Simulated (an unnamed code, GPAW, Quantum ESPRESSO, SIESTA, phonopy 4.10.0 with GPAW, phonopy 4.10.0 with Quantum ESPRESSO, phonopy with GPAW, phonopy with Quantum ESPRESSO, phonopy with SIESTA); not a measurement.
# ZnS (F-43m): zone-centre modes from displaced atoms, part 2 of 3

Wanted: relaxed cell and Γ modes of ZnS (F-43m), from more than one program.

unnamed code; DFT PBE, scalar-relativistic, plane waves, PAW (first level; the others are named where they enter).

So far, highest optical zone-centre mode (no LO-TO term) (cm⁻¹): step 5 (linear response in the unnamed code) 260.

The database entry behind the starting cell differs from later determinations by our own check (about 0.1 % short), so it need not match the best structure at ambient conditions.

**6. Forces on displaced atoms, Quantum ESPRESSO PBE**

At the zone centre all cells move alike, so single atoms of the unit cell are moved, by 0.03 Å along the few directions that symmetry leaves unlike. Plane waves with SSSP efficiency potentials: the basis doesn't move with the atoms and converges with the cutoff.

This step: DFT PBE, scalar-relativistic, plane waves, SSSP efficiency pseudopotentials (Quantum ESPRESSO 7.5).

File forces.py:

```python
import os
import numpy as np
from ase.io import read, write
from ase.calculators.espresso import Espresso, EspressoProfile
from glob import glob

def calculator(label):
    return Espresso(profile=EspressoProfile(command='mpirun -n 2 pw.x -nk 2', pseudo_dir=os.path.abspath('pseudo')), directory=label,
                    pseudopotentials={'Zn': 'Zn.upf', 'S': 'S.upf'}, kpts=(8, 8, 8),
                    input_data=dict(ecutwfc=60.0, ecutrho=480.0, occupations='smearing', smearing='gaussian', degauss=0.002, conv_thr=1e-10,
                                    mixing_beta=0.7, electron_maxstep=200, tprnfor=True, tstress=False))

forces = []
for name in sorted(glob('POSCAR-*')):
    atoms = read(name, format='vasp')
    atoms.calc = calculator(name.replace('POSCAR', 'disp'))
    forces.append(atoms.get_forces())
    print(name, 'energy', round(atoms.get_potential_energy(), 6), 'eV  largest force', round(float(abs(forces[-1]).max()), 5), 'eV/A', flush=True)
np.save('forces.npy', np.array(forces))
```

File POSCAR:

```
Zn S 
 1.0000000000000000
    -2.7218044870743676    0.0000000000000000    2.7218044870743676
     0.0000000000000000    2.7218044870743676    2.7218044870743676
    -2.7218044870743676    2.7218044870743676    0.0000000000000000
 Zn  S  
   1   1
Direct
  0.2500000000000000  0.2500000000000000  0.2500000000000000
  0.0000000000000000 -0.0000000000000000  0.0000000000000000
```

File displace.py:

```python
import phonopy
from phonopy.interface.calculator import read_crystal_structure, write_supercells_with_displacements

cell, info = read_crystal_structure('POSCAR', interface_mode='vasp')
ph = phonopy.Phonopy(cell, supercell_matrix=[1, 1, 1], primitive_matrix='P')
ph.generate_displacements(distance=0.03)
write_supercells_with_displacements('vasp', ph.supercell, ph.supercells_with_displacements)
ph.save('phonopy_disp.yaml')
print(len(ph.supercells_with_displacements), 'displaced supercells of', len(ph.supercell), 'atoms')
```

On the command line:

```bash
> python displace.py
> python forces.py
```

What it wrote:

```text
POSCAR-001 energy -6609.271181 eV  largest force 0.11407 eV/A
POSCAR-002 energy -6609.271181 eV  largest force 0.11401 eV/A
```

The largest force component is 0.11 eV/Å.

**7. From forces to phonons, Quantum ESPRESSO PBE**

Forces over shifts give the constants, symmetry fills in the rest, and the drift of the forces is removed so that the acoustic modes vanish at Γ.

File phonons.py:

```python
import numpy as np
import phonopy

ph = phonopy.load('phonopy_disp.yaml', produce_fc=False, is_nac=False)
f = np.load('forces.npy')
ph.forces = f - f.mean(axis=1, keepdims=True)
ph.produce_force_constants()
ph.symmetrize_force_constants()
ph.run_qpoints([[0, 0, 0]])
print('THz', np.round(ph.qpoints.frequencies[0], 3))
ph.set_irreps([0, 0, 0], degeneracy_tolerance=0.05)
ph.show_irreps()
```

On the command line:

```bash
> python phonons.py
```

What it wrote:

```text
THz [-0.    -0.     0.     7.815  7.815  7.815]

-------------------------------
  Irreducible representations
-------------------------------
q-point: [0. 0. 0.]
Point group: -43m
Point group at q-point: -43m

Original rotation matrices:

     1         2         3         4         5         6
 --------  --------  --------  --------  --------  --------
  1  0  0  -1 -1 -1   0  1  0   0  0  1   0  0  1   1  0  0
  0  1  0   0  0  1   1  0  0  -1 -1 -1  -1 -1 -1   0  1  0
  0  0  1   1  0  0  -1 -1 -1   0  1  0   1  0  0  -1 -1 -1

     7         8         9        10        11        12
 --------  --------  --------  --------  --------  --------
 -1 -1 -1   0  1  0   0  0  1   1  0  0  -1 -1 -1   0  1  0
  0  0  1   1  0  0   0  1  0   0  0  1   1  0  0  -1 -1 -1
  0  1  0   0  0  1  -1 -1 -1   0  1  0   0  0  1   1  0  0

    13        14        15        16        17        18
 --------  --------  --------  --------  --------  --------
  1  0  0  -1 -1 -1   0  1  0   0  0  1  -1 -1 -1   0  1  0
 -1 -1 -1   0  1  0   0  0  1   1  0  0   0  1  0   0  0  1
  0  1  0   0  0  1   1  0  0  -1 -1 -1   1  0  0  -1 -1 -1

    19        20        21        22        23        24
 --------  --------  --------  --------  --------  --------
  0  0  1   1  0  0   0  1  0   0  0  1   1  0  0  -1 -1 -1
  1  0  0  -1 -1 -1  -1 -1 -1   0  1  0   0  0  1   1  0  0
  0  1  0   0  0  1   0  0  1   1  0  0  -1 -1 -1   0  1  0

Transformation matrix:

-0.500  0.000 -0.500
 0.000  0.500  0.500
 0.500  0.500  0.000

Rotation matrices after transformation matrix:

     E        S4        C2        S4        C2        sgd
 --------  --------  --------  --------  --------  --------
  1  0  0   0  1  0  -1  0  0   0 -1  0   1  0  0   0  1  0
  0  1  0  -1  0  0   0 -1  0   1  0  0   0 -1  0   1  0  0
  0  0  1   0  0 -1   0  0  1   0  0 -1   0  0 -1   0  0  1

    C2        sgd       C3        sgd       C3        S4
 --------  --------  --------  --------  --------  --------
 -1  0  0   0 -1  0   0  0  1   0  0 -1   0  0  1   0  0 -1
  0  1  0  -1  0  0   1  0  0   0  1  0  -1  0  0   0 -1  0
  0  0 -1   0  0  1   0  1  0  -1  0  0   0 -1  0   1  0  0

    C3        sgd       C3        S4        C3        S4
 --------  --------  --------  --------  --------  --------
  0  0 -1   0  0  1   0  0 -1   0  0  1   0  1  0  -1  0  0
  1  0  0   0  1  0  -1  0  0   0 -1  0   0  0  1   0  0 -1
  0 -1  0   1  0  0   0  1  0  -1  0  0   1  0  0   0  1  0

    C3        sgd       C3        sgd       C3        S4
 --------  --------  --------  --------  --------  --------
  0 -1  0   1  0  0   0 -1  0   1  0  0   0  1  0  -1  0  0
  0  0  1   0  0 -1   0  0 -1   0  0  1   0  0 -1   0  0  1
 -1  0  0   0 -1  0   1  0  0   0  1  0  -1  0  0   0 -1  0

Character table:

  1 (  -0.000): T2
    ( 3,   0.0) ( 1, 180.0) ( 1, 180.0) ( 1, 180.0) ( 1, 180.0) ( 1,   0.0)
    ( 1, 180.0) ( 1,   0.0) ( 0,   0.0) ( 1,   0.0) ( 0,   0.0) ( 1, 180.0)
    ( 0,   0.0) ( 1,   0.0) ( 0,   0.0) ( 1, 180.0) ( 0,   0.0) ( 1, 180.0)
    ( 0,   0.0) ( 1,   0.0) ( 0,   0.0) ( 1,   0.0) ( 0,   0.0) ( 1, 180.0)

  4 (   7.815): T2
    ( 3,   0.0) ( 1, 180.0) ( 1, 180.0) ( 1, 180.0) ( 1, 180.0) ( 1,   0.0)
    ( 1, 180.0) ( 1,   0.0) ( 0,   0.0) ( 1,   0.0) ( 0,   0.0) ( 1, 180.0)
    ( 0,   0.0) ( 1,   0.0) ( 0,   0.0) ( 1, 180.0) ( 0,   0.0) ( 1, 180.0)
    ( 0,   0.0) ( 1,   0.0) ( 0,   0.0) ( 1,   0.0) ( 0,   0.0) ( 1, 180.0)
```

Worked out from the results:

| Item | Value |
| --- | --- |
| highest optical zone-centre mode (no LO-TO term) | 260.7 cm⁻¹ |
| lowest optical zone-centre mode | 260.7 cm⁻¹ |

No LO-TO term; unit eigenvectors of the mass-weighted matrix. The modes at Γ (shares of kinetic energy by element, %):

| mode | frequency (cm⁻¹) | symmetry | Zn % | S % |
| --- | --- | --- | --- | --- |
| 1 | 0.0 | T2 | 67 | 33 |
| 2 | 0.0 | T2 | 67 | 33 |
| 3 | 0.0 | T2 | 67 | 33 |
| 4 | 260.7 | T2 | 33 | 67 |
| 5 | 260.7 | T2 | 33 | 67 |
| 6 | 260.7 | T2 | 33 | 67 |

The highest optical mode goes from 260.0 cm⁻¹ in the first level to 260.7 cm⁻¹ in the same cell.

**8. Side by side: unnamed-code PBE and Quantum ESPRESSO PBE SSSP efficiency 60**

Modes are matched by rank at each shared wavevector, so modes of unlike symmetry can be paired where their order differs.

Worked out from the results:

```
root-mean-square difference : 0.65 cm⁻¹
largest difference          : 0.65 cm⁻¹
```

Mode numbers are those of the first run; the acoustic modes at Γ are left out. Frequencies side by side, by row:

| q (reciprocal lattice) | mode | unnamed-code PBE (cm⁻¹) | Quantum ESPRESSO PBE SSSP efficiency 60 (cm⁻¹) |
| --- | --- | --- | --- |
| 0 0 0 | 4 | 260 | 260.7 |
| 0 0 0 | 5 | 260 | 260.7 |
| 0 0 0 | 6 | 260 | 260.7 |

The largest difference on the solved modes is 0.65 cm⁻¹, 0.25 % of the first level's highest frequency.

**9. Forces on displaced atoms, GPAW PBE**

Plane waves don't move with the atoms and converge with the cutoff; the PAW setups add fixed atomic parts.

This step: DFT PBE, scalar-relativistic, plane waves, GPAW PAW setups (GPAW 26.7.0).

File forces.py:

```python
import os
import numpy as np
from ase.io import read, write
from gpaw import GPAW, PW, FermiDirac
from glob import glob
from ase.parallel import parprint, world

def calculator(label):
    return GPAW(mode=PW(600), xc='PBE', kpts={'size': (8, 8, 8), 'gamma': True}, occupations=FermiDirac(0.01),
                convergence={'forces': 1e-4, 'density': 1e-7}, maxiter=200, txt=label + '.txt')

forces = []
for name in sorted(glob('POSCAR-*')):
    atoms = read(name, format='vasp')
    atoms.calc = calculator(name.replace('POSCAR', 'disp'))
    forces.append(atoms.get_forces())
    parprint(name, 'energy', round(atoms.get_potential_energy(), 6), 'eV  largest force', round(float(abs(forces[-1]).max()), 5), 'eV/A', flush=True)
if world.rank == 0:
    np.save('forces.npy', np.array(forces))
```

POSCAR is that of step 6.

displace.py is that of step 6.

On the command line:

```bash
> python displace.py
> mpirun -n 2 gpaw python forces.py
```

What it wrote:

```text
POSCAR-001 energy -6.925394 eV  largest force 0.11663 eV/A
POSCAR-002 energy -6.925394 eV  largest force 0.11663 eV/A
```

Numbers from this step:

- net force left over, by displaced cell: 0, 0 eV/Å

The largest force component is 0.12 eV/Å.

**10. From forces to phonons, GPAW PBE**

phonons.py is that of step 7.

On the command line:

```bash
> python phonons.py
```

What it wrote:

```text
THz [-0.     0.     0.     7.903  7.903  7.903]

-------------------------------
  Irreducible representations
-------------------------------
q-point: [0. 0. 0.]
Point group: -43m
Point group at q-point: -43m

Original rotation matrices:

     1         2         3         4         5         6
 --------  --------  --------  --------  --------  --------
  1  0  0  -1 -1 -1   0  1  0   0  0  1   0  0  1   1  0  0
  0  1  0   0  0  1   1  0  0  -1 -1 -1  -1 -1 -1   0  1  0
  0  0  1   1  0  0  -1 -1 -1   0  1  0   1  0  0  -1 -1 -1

     7         8         9        10        11        12
 --------  --------  --------  --------  --------  --------
 -1 -1 -1   0  1  0   0  0  1   1  0  0  -1 -1 -1   0  1  0
  0  0  1   1  0  0   0  1  0   0  0  1   1  0  0  -1 -1 -1
  0  1  0   0  0  1  -1 -1 -1   0  1  0   0  0  1   1  0  0

    13        14        15        16        17        18
 --------  --------  --------  --------  --------  --------
  1  0  0  -1 -1 -1   0  1  0   0  0  1  -1 -1 -1   0  1  0
 -1 -1 -1   0  1  0   0  0  1   1  0  0   0  1  0   0  0  1
  0  1  0   0  0  1   1  0  0  -1 -1 -1   1  0  0  -1 -1 -1

    19        20        21        22        23        24
 --------  --------  --------  --------  --------  --------
  0  0  1   1  0  0   0  1  0   0  0  1   1  0  0  -1 -1 -1
  1  0  0  -1 -1 -1  -1 -1 -1   0  1  0   0  0  1   1  0  0
  0  1  0   0  0  1   0  0  1   1  0  0  -1 -1 -1   0  1  0

Transformation matrix:

-0.500  0.000 -0.500
 0.000  0.500  0.500
 0.500  0.500  0.000

Rotation matrices after transformation matrix:

     E        S4        C2        S4        C2        sgd
 --------  --------  --------  --------  --------  --------
  1  0  0   0  1  0  -1  0  0   0 -1  0   1  0  0   0  1  0
  0  1  0  -1  0  0   0 -1  0   1  0  0   0 -1  0   1  0  0
  0  0  1   0  0 -1   0  0  1   0  0 -1   0  0 -1   0  0  1

    C2        sgd       C3        sgd       C3        S4
 --------  --------  --------  --------  --------  --------
 -1  0  0   0 -1  0   0  0  1   0  0 -1   0  0  1   0  0 -1
  0  1  0  -1  0  0   1  0  0   0  1  0  -1  0  0   0 -1  0
  0  0 -1   0  0  1   0  1  0  -1  0  0   0 -1  0   1  0  0

    C3        sgd       C3        S4        C3        S4
 --------  --------  --------  --------  --------  --------
  0  0 -1   0  0  1   0  0 -1   0  0  1   0  1  0  -1  0  0
  1  0  0   0  1  0  -1  0  0   0 -1  0   0  0  1   0  0 -1
  0 -1  0   1  0  0   0  1  0  -1  0  0   1  0  0   0  1  0

    C3        sgd       C3        sgd       C3        S4
 --------  --------  --------  --------  --------  --------
  0 -1  0   1  0  0   0 -1  0   1  0  0   0  1  0  -1  0  0
  0  0  1   0  0 -1   0  0 -1   0  0  1   0  0 -1   0  0  1
 -1  0  0   0 -1  0   1  0  0   0  1  0  -1  0  0   0 -1  0

Character table:

  1 (  -0.000): T2
    ( 3,   0.0) ( 1, 180.0) ( 1, 180.0) ( 1, 180.0) ( 1, 180.0) ( 1,   0.0)
    ( 1, 180.0) ( 1,   0.0) ( 0,   0.0) ( 1,   0.0) ( 0,   0.0) ( 1, 180.0)
    ( 0,   0.0) ( 1,   0.0) ( 0,   0.0) ( 1, 180.0) ( 0,   0.0) ( 1, 180.0)
    ( 0,   0.0) ( 1,   0.0) ( 0,   0.0) ( 1,   0.0) ( 0,   0.0) ( 1, 180.0)

  4 (   7.903): T2
    ( 3,   0.0) ( 1, 180.0) ( 1, 180.0) ( 1, 180.0) ( 1, 180.0) ( 1,   0.0)
    ( 1, 180.0) ( 1,   0.0) ( 0,   0.0) ( 1,   0.0) ( 0,   0.0) ( 1, 180.0)
    ( 0,   0.0) ( 1,   0.0) ( 0,   0.0) ( 1, 180.0) ( 0,   0.0) ( 1, 180.0)
    ( 0,   0.0) ( 1,   0.0) ( 0,   0.0) ( 1,   0.0) ( 0,   0.0) ( 1, 180.0)
```

Numbers from this step:

```yaml
highest_optical_zone_centre_mode_no_lo_to_term: 263.6 cm⁻¹
lowest_optical_zone_centre_mode: 263.6 cm⁻¹
```

No LO-TO term; unit eigenvectors of the mass-weighted matrix. The modes at Γ (shares of kinetic energy by element, %):

| mode | frequency (cm⁻¹) | symmetry | Zn % | S % |
| --- | --- | --- | --- | --- |
| 1 | 0.0 | T2 | 67 | 33 |
| 2 | 0.0 | T2 | 67 | 33 |
| 3 | 0.0 | T2 | 67 | 33 |
| 4 | 263.6 | T2 | 33 | 67 |
| 5 | 263.6 | T2 | 33 | 67 |
| 6 | 263.6 | T2 | 33 | 67 |

The highest optical mode goes from 260 cm⁻¹ in the first level to 264 cm⁻¹ in the same cell.

**11. The two compared: unnamed-code PBE and GPAW PBE 600**

Worked out from the results:

| Quantity | Value |
| --- | --- |
| root-mean-square difference | 3.6 cm⁻¹ |
| largest difference | 3.6 cm⁻¹ |

Optical modes, paired by symmetry label. Frequencies side by side, by row:

| q (reciprocal lattice) | mode | unnamed-code PBE (cm⁻¹) | GPAW PBE 600 (cm⁻¹) |
| --- | --- | --- | --- |
| 0 0 0 | 4 | 260 | 263.6 |
| 0 0 0 | 5 | 260 | 263.6 |
| 0 0 0 | 6 | 260 | 263.6 |

The largest difference on the solved modes is 3.6 cm⁻¹, 1.4 % of the first level's highest frequency, on a mode that goes from 260 to 264 cm⁻¹.

**12. Forces on displaced atoms, SIESTA PBE TZP**

Strictly confined atomic orbitals (TZP) keep the basis small; forces then carry an error of the basis and a ripple from the real-space grid.

This step: DFT PBE, numerical atomic orbitals (TZP), PseudoDojo norm-conserving pseudopotentials converted to PSML (SIESTA 5.4.2).

File forces.py:

```python
import os
import numpy as np
from ase.io import read, write
from ase.units import Rydberg
from ase.calculators.siesta import Siesta
from ase.calculators.siesta.parameters import Species
from glob import glob

def calculator(label):
    return Siesta(label='siesta', directory=label, command='mpirun -n 2 siesta < PREFIX.fdf > PREFIX.out', xc='PBE', basis_set='TZP',
                  energy_shift=0.002 * Rydberg, mesh_cutoff=800 * Rydberg, spin='non-polarized', pseudo_path=os.path.abspath('pseudo'), symlink_pseudos=True,
                  species=[Species(symbol=e, basis_set='TZP', pseudopotential=e + '.psml') for e in ['Zn', 'S']],
                  fdf_arguments={'kgrid.MonkhorstPack': ['8 0 0 0.0', '0 8 0 0.0', '0 0 8 0.0'], 'SCF.DM.Tolerance': 1e-6, 'MaxSCFIterations': 200, 'SCF.MustConverge': True,
                                 'ElectronicTemperature': '0.01 eV', 'SCF.Mixer.Weight': 0.2, 'SCF.Mixer.History': 8, 'Diag.ParallelOverK': True,
                                 'Grid.CellSampling': ['0.5 0.5 0.0', '0.5 0.0 0.5', '0.0 0.5 0.5']})

forces = []
for name in sorted(glob('POSCAR-*')):
    atoms = read(name, format='vasp')
    atoms.calc = calculator(name.replace('POSCAR', 'disp'))
    forces.append(atoms.get_forces())
    print(name, 'energy', round(atoms.get_potential_energy(), 6), 'eV  largest force', round(float(abs(forces[-1]).max()), 5), 'eV/A', flush=True)
np.save('forces.npy', np.array(forces))
```

POSCAR is that of step 9.

displace.py is that of step 9.

On the command line:

```bash
> python displace.py
> python forces.py
```

What it wrote:

```text
POSCAR-001 energy -5988.098558 eV  largest force 0.12846 eV/A
POSCAR-002 energy -5988.098559 eV  largest force 0.12823 eV/A
```

Numbers from this step:

* net force left over, by displaced cell: 5.50e-4, 3.40e-4 eV/Å

The largest force component is 0.13 eV/Å.

[end of part 2 of 3]

[Host names and launcher messages were left out of these logs when they were recorded.]

[Logs are printed without paths, hosts, clocks, repeated set-up lines and the standing remarks that a program may print on its own settings, such as how far it seeks lower states.]

[Hosts, paths, dates, database ids (printed as entryN), source tags and the programs' standing remarks are cut or masked in the printed files.]
